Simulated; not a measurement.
# H_F in LiTaF6 (R-3), charge −1, part 2 of 2

Aim: the structure, spin and electronic states of H_F in LiTaF6 (R-3) with charge −1. The model is a cell of 64 host atoms with 1 F taken out and 1 H put in.

Plane-wave PAW DFT, PBEsol; relaxation and single points of a defect supercell at fixed charge in a uniform background.

So far: Set-up; Geometry, PBEsol.

### 3. Levels and charges at this geometry

Level of this step: plane-wave PAW DFT, PBEsol; single point of a charged defect supercell on the structure relaxed with PBEsol.

Defect states can disperse in a cell of this size, so the energy is taken again at a 2×2×2 shifted mesh, on the relaxed structure. This run also reports how far each state near the gap is spread, and the spin density at the nuclei.

The sampling is now a 2×2×2 shifted mesh.

qm1_M1.point/input.yaml reads:

```yaml
crystal:
  checkpoint: "../qm1_M1.relax.run"
  host: checkpoint
total_charge: -1
basis:
  ecutwfc: 420
  xc_grid: 2
hamiltonian:
  xc: pbesol
kpoints:
  mp_grid: { grid: [2, 2, 2], shift: [0.5, 0.5, 0.5] }
magnetization:
  spin_polarized: true
  initial_magnetization: 1
  spin_locking: { lock_magnetization: hard }
scf:
  occupations: { method: fermi_dirac, width: 0.01 }
  max_iter: 100
output:
  forces: true
  eigenvalues: true
  charged_corrections:
    epsilon: 2.05
    static_epsilon: 6.02
    defect_position: [0.378889, 0.618009, 0.624179]
  eigenstates: { localisation: true }
  populations: true
  efg: {}
  band_densities: [{ bands: [v1, v1] }, { bands: [c1, c1] }]
  write_density: true
  write_potential: true
  volumetric_format: npy
  elf: true
checkpoint:
  read: "../qm1_M1.relax.run"
  write: "../qm1_M1.point.run"
  compress: false
  write_wavefunctions: false
  write_every: 100000
```

Run with:

```sh
$ dft run input.yaml --threads 4 --pin off --max-ram 7536MiB --backend cpu --events-out ev --progress --plain --runs-dir out
```

Numbers of over 12 decimals in the logs are rounded to 6 here.

The log of the run:

```text
[...]
crystal.checkpoint: the structure is that of <dir>, a `relax` run, at its step 5: its result, under pbesol at a charge of -1 e; 64 atoms read, 0 with a starting moment; crystal.structure_sha256 for this input is
Ta: output.efg is read without spin–orbit coupling, which moves field gradients at and beside such atoms by some per cent and up to a factor of two; PAW files take it under magnetization.noncollinear and magnetization.spin_orbit
[...]
Crystal: 64 atoms, lattice volume = 974.976 Å³
Basis set: ecut = 420 eV, 19063 PW (Γ), exchange–correlation on 150×150×150 points (8 copies of the dense FFT grid, shifted against one another)
Bands: 294, of which v1, the nominal top of the filled ones, is band 230 counted from 1 (229 counted from 0)
Symmetry: 1 space group operations
[...]
k-points: 4 of 8 (time reversal used)
[...]
Stability of the state it starts from, as read at its close in the collinear treatment: not read negative (Ritz values of 1 − χ₀K, real part plus size of imaginary part, from 0.75 to 0.82, by its mixing steps under no symmetry); [...]
Starting moments: Σ|m| = 1 μB on 64 of 64 sites; this step starts from the density that it was given
[...]
iter 1 solved again at ethr=2.50e-5 eV; its pass at ethr=3.10e-3 eV (dr2=1.15e-1 eV) is discarded
[...]
SCF iter  41: F=-117778.870359 eV  HF=-117778.870359 eV  |F-HF|=1.66e-9  |Δ(HF+E_count)|=  2.62e-10  Δρ=2.95e-7 (↑2.95e-7 ↓9.47e-8)  dr2=2.05e-9  dr2_m=2.26e-10  M=1.000 μB ∫|m|=1.047 μB  ethr=1.00e-12  ⟨swp⟩=5.1  Hψ=9276  notcnv=0
SCF 1 converged in 41 iterations: F = -117778.870359 eV  dr2 = 2.05e-9
[...]
SCF converged after 41 iterations
[...]
Magnetization: 1.0000 μB (230.0000 up, 229.0000 down)
Absolute magnetization: 1.0511 μB (∫|ρ↑−ρ↓|, with the PAW one-centre terms)
[...]
Per-site moments (μB) at R_I (Å): [(1.5856848479211775e-5, 0.832630), (0.035331, 0.788192), (0.00178411, 0.789034), [... 61 left out ...]
Free energy (F): -117778.870359 eV
[...]
Internal energy: -117778.852462 eV  (E = F + TS)
E sigma→0 (E₀):  -117778.861410 eV
Entropy (-TS):   -0.017897 eV (-0.280 meV/atom)
Fermi energy:    5.339413 (↑ 5.339413, ↓ 3.424526) eV
[...]
--- Forces (eV/Å), atoms counted from 1 ---
  atom   1  Li    -0.00155303     0.00498980    -0.00831954
  atom   2  Ta    -0.01846213    -0.00094119     0.00338635
  [... 10 atoms left out ...]
  atom  13  F     -0.00014098    -0.01890958    -0.00780111
  [... 5 atoms left out ...]
  atom  19  F     -0.01573751     0.02496555    -0.03300480
  [... 5 atoms left out ...]
  atom  25  Li    -0.00393388     0.00069357    -0.00451699
  [... 1 atom left out ...]
  atom  27  F      0.01104809    -0.00605567    -0.01186689
  [... 2 atoms left out ...]
  atom  30  F     -0.00647191     0.00440027     0.01497883
  atom  31  H      0.00431726    -0.00916826     0.00951577
  atom  32  F      0.00556258     0.00267160     0.02273798
  [... 13 atoms left out ...]
  atom  46  F      0.02143884    -0.01642137     0.02698420
  [... 9 atoms left out ...]
  atom  56  F      0.01275699     0.01530020     0.00528832
  [... 1 atom left out ...]
  atom  58  Ta    -0.03764181    -0.01856065     0.03187215
  [... 6 atoms left out ...]
  max |Σ_I F_I| component: 2.61e-6 eV/Å
--- PAW observables at the nuclei: V_zz in 10²¹ V/m², potentials from the cell's mean, atoms counted from 1 ---
  [... 24 lines on atoms farther from the defect left out ...]
  atom  13  F  V_zz =    +4.699519   η = 0.2540   by run symmetry: allowed
            electrostatic potential = -733.535232 V   contact ρ = 3109.760068 e/Å³   contact ρ_s (e/Å³): all electrons +0.002342, valence +0.008441
  [... 10 lines on atoms farther from the defect left out ...]
  atom  19  F  V_zz =    +4.841050   η = 0.1779   by run symmetry: allowed
[...]
atom  25  Li V_zz =    +0.018999   η = 0.2568   by run symmetry: allowed
[...]
atom  27  F  V_zz =    +5.349702   η = 0.0089   by run symmetry: allowed
[...]
atom  30  F  V_zz =    +5.311364   η = 0.0165   by run symmetry: allowed
[...]
atom  31  H  V_zz =    +0.997427   η = 0.0544   by run symmetry: allowed
[...]
atom  32  F  V_zz =    +5.269014   η = 0.0295   by run symmetry: allowed
[...]
atom  46  F  V_zz =    +4.864687   η = 0.1389   by run symmetry: allowed
[...]
atom  56  F  V_zz =    +4.670353   η = 0.2628   by run symmetry: allowed
[...]
atom  58  Ta V_zz =    +6.207901   η = 0.4138   by run symmetry: allowed
[...]
--- Charged-cell corrections in eV (Makov–Payne, q = -1.000 e, ε = 2.050 of the electrons, 6.020 with the ions) ---
[...]
E_corr1          = +1.023001  (monopole, q²α_M/2εL)
  F Makov-Payne    = n/a  (the rows are of the electrons' constant alone; dft place-levels tells what screens the charge)
[...]
--- Band table (eV; the first three rows and the last of 8) ---
[...]
[... further k-points left out ...]
--- Löwdin populations: 64 sites ---
  site symbol       q [e]    m [muB]
     0     Li      2.2434    -0.0000
     1     Ta     10.9582     0.0721
  [... 10 atoms left out ...]
    12      F      7.4447     0.0027
  [... 5 atoms left out ...]
    18      F      7.4489     0.0064
  [... 5 atoms left out ...]
    24     Li      2.2513    -0.0005
  [... 1 atom left out ...]
    26      F      7.4501     0.0019
  [... 2 atoms left out ...]
    29      F      7.4483     0.0016
    30      H      1.3685    -0.0060
    31      F      7.4476     0.0011
  [... 13 atoms left out ...]
    45      F      7.4493     0.0063
  [... 9 atoms left out ...]
    55      F      7.4443     0.0026
  [... 1 atom left out ...]
    57     Ta     11.1510     0.2488
  [... 6 atoms left out ...]
  spilling = 0.003896 (of n_electrons = 459.000000)
--- Band densities, each state counted as filled ---
  window                                       electrons  max residual (eV)  cut levels
  bands: [v1, v1]                    1.000000 + 1.000000             2.2e-5           0
  bands: [c1, c1]                    1.000000 + 1.000000             2.3e-5           0
```

Run time: 9.5 min. Hardware: 4 threads of Arm Neoverse V1, shared host; peak memory 5.5 GiB; 37 min of CPU time.

In the SCF lines HF is the Harris–Foulkes energy and dr2 the Hartree energy of the density residual, in eV; the loop may stop once dr2 is under the threshold and the program's other checks hold. Hψ counts applications of the Hamiltonian.

Under PBEsol at a 2×2×2 shifted mesh the largest force component on this structure is 0.04 eV/Å.

States next to the filling edge at the first k-point, on the run's own zero (eigenstates.tsv). The participation number counts the atoms that a state is spread over, of 64; bands count from 0.

| spin | band | energy (eV) | occupation | participation | largest share on | share |
| --- | --- | --- | --- | --- | --- | --- |
| down | 223 | -1.043 | 1.00 | 20.1 | F4 | 0.06 |
| down | 224 | -1.038 | 1.00 | 20.0 | F4 | 0.06 |
| down | 225 | -0.964 | 1.00 | 9.7 | F46 | 0.15 |
| down | 226 | -0.932 | 1.00 | 3.8 | F36 | 0.49 |
| down | 227 | -0.903 | 1.00 | 3.4 | F36 | 0.52 |
| down | 228 | 1.419 | 1.00 | 2.0 | H31 | 0.69 |
| down | 229 | 5.422 | 0.00 | 14.8 | Ta2 | 0.16 |
| down | 230 | 5.429 | 0.00 | 14.3 | Ta2 | 0.18 |
| down | 231 | 5.436 | 0.00 | 13.9 | Ta2 | 0.18 |
| down | 232 | 5.438 | 0.00 | 14.0 | Ta2 | 0.17 |
| down | 233 | 5.444 | 0.00 | 13.7 | Ta2 | 0.17 |
| up | 225 | -0.966 | 1.00 | 9.7 | F46 | 0.15 |
| up | 226 | -0.941 | 1.00 | 3.8 | F36 | 0.48 |
| up | 227 | -0.922 | 1.00 | 3.6 | F36 | 0.50 |
| up | 228 | 1.382 | 1.00 | 2.1 | H31 | 0.69 |
| up | 229 | 5.323 | 0.84 | 18.1 | Ta58 | 0.11 |
| up | 230 | 5.345 | 0.35 | 12.6 | Ta58 | 0.21 |
| up | 231 | 5.353 | 0.21 | 13.4 | Ta34 | 0.16 |
| up | 232 | 5.356 | 0.17 | 15.3 | Ta10 | 0.15 |
| up | 233 | 5.362 | 0.09 | 14.8 | Ta10 | 0.15 |
| up | 234 | 5.372 | 0.04 | 9.0 | Ta2 | 0.29 |
| up | 235 | 5.376 | 0.02 | 9.3 | Ta2 | 0.28 |

Valence electrons by atom (Löwdin), nearest atoms first, with the excess over far atoms of the same element, which can also hold differences between inequivalent host sites (the log counts sites from 0):

| atom | distance from the centre (Å) | electrons | excess |
| --- | --- | --- | --- |
| H31 | 0.07 | 1.369 | - |
| Ta58 | 1.89 | 11.151 | 0.191 |
| Li25 | 2.02 | 2.251 | 0.008 |
| F56 | 2.66 | 7.444 | -0.001 |
| F13 | 2.67 | 7.445 | -0.001 |
| F19 | 2.67 | 7.449 | 0.003 |
| F46 | 2.68 | 7.449 | 0.004 |
| F30 | 2.84 | 7.448 | 0.003 |

The largest moments in the atoms' spheres: Ta58 0.09, Ta42 0.04, Ta50 0.04, Ta26 0.04, Ta34 0.04, Ta18 0.04 μB.

Isotropic hyperfine couplings from the contact spin densities (Fermi contact term with core polarisation, no dipolar part), the largest:

| atom | isotope | distance from the centre (Å) | contact spin density (e/Å³) | A (MHz) |
| --- | --- | --- | --- | --- |
| Ta58 | 181Ta | 1.89 | -0.934 | -75.0 |
| Ta42 | 181Ta | 4.45 | -0.572 | -45.9 |
| Ta50 | 181Ta | 4.40 | -0.563 | -45.2 |
| Ta26 | 181Ta | 5.88 | -0.563 | -45.2 |
| Ta34 | 181Ta | 5.85 | -0.561 | -45.1 |
| Ta18 | 181Ta | 4.40 | -0.517 | -41.5 |
| Ta10 | 181Ta | 4.44 | -0.511 | -41.1 |
| Ta2 | 181Ta | 5.97 | -0.457 | -36.7 |
| H31 | 1H | 0.07 | -0.0171 | -11.3 |
| F36 | 19F | 3.86 | 0.00555 | 3.5 |

Spin density in the ac plane at fractional y = 0.618, through the centre, with atoms of F and H within 0.45 Å of it.

Ten even steps from '_' (-0.65 × 1e-2 e/Å³) to '@' (1.70 × 1e-2 e/Å³), each cell a mean:
```
----::::::::::::::::::----++++==----::::::::::::::::::--++**++
==--::::--::::::::::----::--====--::::----::::::::----::--==++
----::::----::::::::--==::::------::::----::::::::::----::::--
----::------::::::::::--==--::----::::==--::::::::::--==--::::
::::::::::::::::::::::::--::::::::::::::--::::::::::::::--::::
::::::::::::::::::::::::::::::::::::::::::::::::::::::::::::::
::::::::::::::::::::::::::::::::::::::::::::::::::::::::::::::
::::::::::::::::::::....::::::::::::::::::::::::::--------::::
::::::::::::::------::____::----::::::::::::::::::--==++==--::
::::::::::::::----====::__::====----::::::::::::::::------::::
--::::::::::::::--==**##==--++**==----::::::::::::::----::::--
----::::::::::::::--++%%@@++==##**==--::::::::::::::--========
==--::::::::::::::::::==****--==++--::::::::::::::::::--++**++
----::::--::::::::::====::--------::----::::::::::::--::--====
--::::::--::::::::::--**==::::::::::::==::::::::::::----::::--
::::::--==--::::::::--**@@==::::::::--**++--::::::::--==--::::
::::::::----::::::::::------::::::::::------::::::::::::--::::
::::::::::::::::::::::::----::::::::::::::::::::::::::::::::::
::::::::::::::::::::::::::::::::::::::::::::::::::::::::::::::
::::::::::::::::::::--::--::::::::::::::::::::::::::::----::::
::::::::::::::::::::--====--::::::::::::::::::::::----====::::
::::::::::::::::::::::--::::::::::::::::::::::::::::--::::::::
--::::::::::::::::::::--::::------::::::::::::::::::----::::--
----::::::::::::::::----========----::::::::::::::::--======--
```
Columns run along a (11.1 Å), rows up along c (11.1 Å). Atoms in or near the plane, at fractional coordinates: F at (0.37, 0.38), F at (0.38, 0.12), F at (0.12, 0.38), F at (0.38, 0.88), H at (0.38, 0.62), F at (0.12, 0.88), F at (0.88, 0.38), F at (0.88, 0.12), F at (0.61, 0.38), F at (0.88, 0.88), F at (0.88, 0.62), F at (0.62, 0.88).

Valence density in the ac plane at fractional y = 0.618, through the centre, with atoms of F and H within 0.45 Å of it. It is the smooth field of the valence electrons, not physical close to the nuclei.

Ten steps, logarithmic in the rise over the least value, from '0' (0 e/Å³) to '9' (11 e/Å³), each cell a mean:
```
2333200012433232333210002343233
3467631014786432367742013577532
2479963113799732368984102599852
1247974101478742136886311268863
1013553100134431012454210024442
0000111100001110000111100001111
0000000001110000000000001232100
0000000001222100000000012576410
0000000001354210000000002599841
0000000001245421000000001379863
1000000000123321000000000135653
1110000001122222111000000112332
2333200013443232344310002343222
3467631014787432468752013577532
2479963113799732369984102599852
1247974101478742136885211268863
1013553100124431012343210024442
0000111100001110000011100001111
0000000012321000000000001232100
0000000014675300000000012576410
0000000013799620000000002599841
0000000002589741000000001369863
1000000000245542000000000135653
1110000001122332110000000112332
```
Columns run along a (11.1 Å), rows up along c (11.1 Å). Atoms in or near the plane, at fractional coordinates: F at (0.37, 0.38), F at (0.38, 0.12), F at (0.12, 0.38), F at (0.38, 0.88), H at (0.38, 0.62), F at (0.12, 0.88), F at (0.88, 0.38), F at (0.88, 0.12), F at (0.61, 0.38), F at (0.88, 0.88), F at (0.88, 0.62), F at (0.62, 0.88).

ELF in the ac plane at fractional y = 0.618, through the centre, with atoms of F and H within 0.45 Å of it. It is the smooth field of the valence electrons, not physical close to the nuclei.

Ten even steps from '0' (0.00 × 1e-1) to '9' (9.98 × 1e-1), each cell a mean:
```
1355410035642111256520025653111
1577751037876311377773015777521
1576675016866740266577203775761
0267787302677762147778510477774
1025776300256763014677410036775
1001232100001231000233100000222
0000000014642000000000003553100
0000000049999620000000015787630
0000000169999984000000015776773
1000000026999996100000002576775
1000000001367873100000000146664
0011000011111221111100001111121
1365410036652111256530025653111
1577751037876311377773015777521
1575675016866740266577203775761
0267787302677762147777500477774
1025776200146763013676400036775
1001332000001221000122000000232
0000000014542000000000003553100
0000000037887510000000015787630
0000000036866751000000015776773
1000000013776773000000002576775
1000000000256652000000000136664
0011000011111210011000001111121
```
Columns run along a (11.1 Å), rows up along c (11.1 Å). Atoms in or near the plane, at fractional coordinates: F at (0.37, 0.38), F at (0.38, 0.12), F at (0.12, 0.38), F at (0.38, 0.88), H at (0.38, 0.62), F at (0.12, 0.88), F at (0.88, 0.38), F at (0.88, 0.12), F at (0.61, 0.38), F at (0.88, 0.88), F at (0.88, 0.62), F at (0.62, 0.88).

### 4. Outcome

```
charge                                                                 : −1
total moment                                                           : 1.00 μB, locked in the input
energy gained in the first finished relaxation of this state as set up : 1.35 eV, from the randomly displaced start
largest displacement from the ideal sites                              : 0.07 Å
neighbours of H31                                                      : Ta 1.83, Li 2.09, F 2.62, F 2.62, F 2.63, F 2.63 Å
move of H31 off its site                                               : 0.07 Å
states at the filling edge                                             : filled in part
```

At charge −1 the cell relaxes by 1.35 eV from its start (a figure that depends in part on that start) in its first finished relaxation; after the last one (PBEsol) atoms stand up to 0.07 Å from the ideal sites. The energy fell by 1.354 eV from the randomly displaced start; against the sites as typed, F56 ends farthest off, by 0.07 Å, once the mean shift is taken out. Under PBEsol at a 2×2×2 shifted mesh, some levels at the filling edge are filled in part, under a smearing of 0.01 eV. Limits: PBEsol makes the gap too small and tends to spread out bound carriers; spin–orbit coupling, which can matter with heavy atoms, is left out.

[Logs are printed without paths, hosts, clocks, repeated set-up lines and the standing remarks that a program may print on its own settings, such as how far it seeks lower states.]

[Hosts, paths, dates, database ids (printed as entryN), source tags and the programs' standing remarks are cut or masked in the printed files.]

[A defect's name tells the site on which it was built; relaxed atoms can leave that site.]

[For some hosts the program warned that the k-mesh of the response run may be too coarse for force constants and the static dielectric constant; such warnings are not shown here.]
